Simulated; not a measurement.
```json
{"subject": "CaO (Lime, Fm-3m): lattice thermal conductivity", "lattice_ang": [[-0.0, 2.3539, 2.3539], [2.3539, 0.0, 2.3539], [2.3539, 2.3539, 0.0]], "atoms": [["Ca", 0.0, 1.0, 1.0], ["O", 0.5, 0.5, 0.5]], "method": "DFT LDA, scalar-relativistic, plane waves, PAW", "program": "unnamed code", "settings_of_one_run": "cutoff 420 eV, 8×8×8 k-mesh, fixed occupations, third order supercell 4×4×4, pair cutoff 4.858 Å, distances inside cutoff 4, atoms in the supercell 128, q-mesh of the transport sums 23×23×23, isotopes natural, dipole term asked on, 4×4×4 supercell", "notes": "The program’s warnings: rigid motions undeclared and third order batch solves more supercells. A measured thermal conductivity near room temperature is 27 W/m/K (arXiv:1611.05714); the calculated 31.2 W/m/K differs by +15 %. The relaxed cell is 6 % smaller in volume than the database cell, which stiffens most phonons and usually raises κ; no run here tested that. Four-phonon, defect and boundary scattering, which are left out, would lower the calculated value; thermal expansion is left out too. The conductivities include the coherence part between close branches; the shares for grains, isotopes, branches and paths are of the relaxation-time populations alone. Cubic couplings among atoms farther apart than the pair cutoff are dropped, and neither the cutoff nor the q-mesh was shown to be converged here.", "results": {"highest_frequency": "569.4 cm⁻¹", "debye_temperature_from_the_second_moment": "587 K", "kappa_at_300_k_relaxation_time": "31.18 W/m/K", "mean_free_path_at_half_of_kappa": "30 nm", "share_of_kappa_above_the_three_lowest_branches": "0.078"}}
```

```json
{"subject": "Heat carried by phonons in GaP (F-43m)", "lattice_ang": [[0.0, 2.7257, 2.7257], [2.7257, 0.0, 2.7257], [2.7257, 2.7257, 0.0]], "atoms": [["Ga", 1.0, 0.0, 0.0], ["P", 0.25, 0.25, 0.25]], "method": "DFT r2SCAN, scalar-relativistic, plane waves, PAW", "program": "unnamed code", "settings_of_one_run": "cutoff 500 eV, 6×6×6 k-mesh, fixed occupations, third order supercell 3×3×3, pair cutoff 4.67 Å, distances inside cutoff 3, atoms in the supercell 54, q-mesh of the transport sums 19×19×19, isotopes natural, dipole term asked on, 6×6×6 q-mesh", "cost": "4 runs, 3.8 min in all on 1 × NVIDIA GB200 with 18 threads of Arm Neoverse V2, shared host (the runs of this entry)", "notes": "The program’s warnings: phonon interpolation lacks quadrupole term and rigid motions undeclared. A measured thermal conductivity near room temperature is 100 W/m/K (arXiv:1611.05714); the calculated 127 W/m/K differs by +27 %. Four-phonon, defect and boundary scattering, which are left out, would lower the calculated value; thermal expansion is left out too. The conductivities include the coherence part between close branches; the shares for grains, isotopes, branches and paths are of the relaxation-time populations alone. Cubic couplings among atoms farther apart than the pair cutoff are dropped, and neither the cutoff nor the q-mesh was shown to be converged here.", "results": {"highest_frequency": "396.9 cm⁻¹", "debye_temperature_from_the_second_moment": "516 K", "kappa_at_300_k_relaxation_time": "124.1 W/m/K", "kappa_at_300_k_full_solution": "127.2 W/m/K", "mean_free_path_at_half_of_kappa": "890 nm", "share_of_kappa_above_the_three_lowest_branches": "0.006"}}
```

Measured cost of this study's runs, whether or not they are used above (LDA, CaO, cutoff 420 eV), all on 1 × NVIDIA GB200 with 18 threads of Arm Neoverse V2, shared host:

| run | atoms | k-mesh | supercell | third-order supercell | dense mesh | runs | wall time |
| --- | --- | --- | --- | --- | --- | --- | --- |
| SCF | 2 | 6×6×6 | – | – | – | 1 | 1.3 s |
| cell relaxation | 2 | 8×8×8 | – | – | – | 2 | 2.1 to 3.5 s each |
| finite-displacement phonons and thermal conductivity | 2 in the unit cell | 8×8×8 | 4×4×4 | 4×4×4 | 23×23×23 | 1 | 2.5 min |

[Logs are printed without paths, hosts, clocks, repeated set-up lines and the standing remarks that a program may print on its own settings, such as how far it seeks lower states.]

[Hosts, paths, dates, database ids (printed as entryN), source tags and the programs' standing remarks are cut or masked in the printed files.]

[A step with changed settings may run another functional than the one named; its input shows which.]
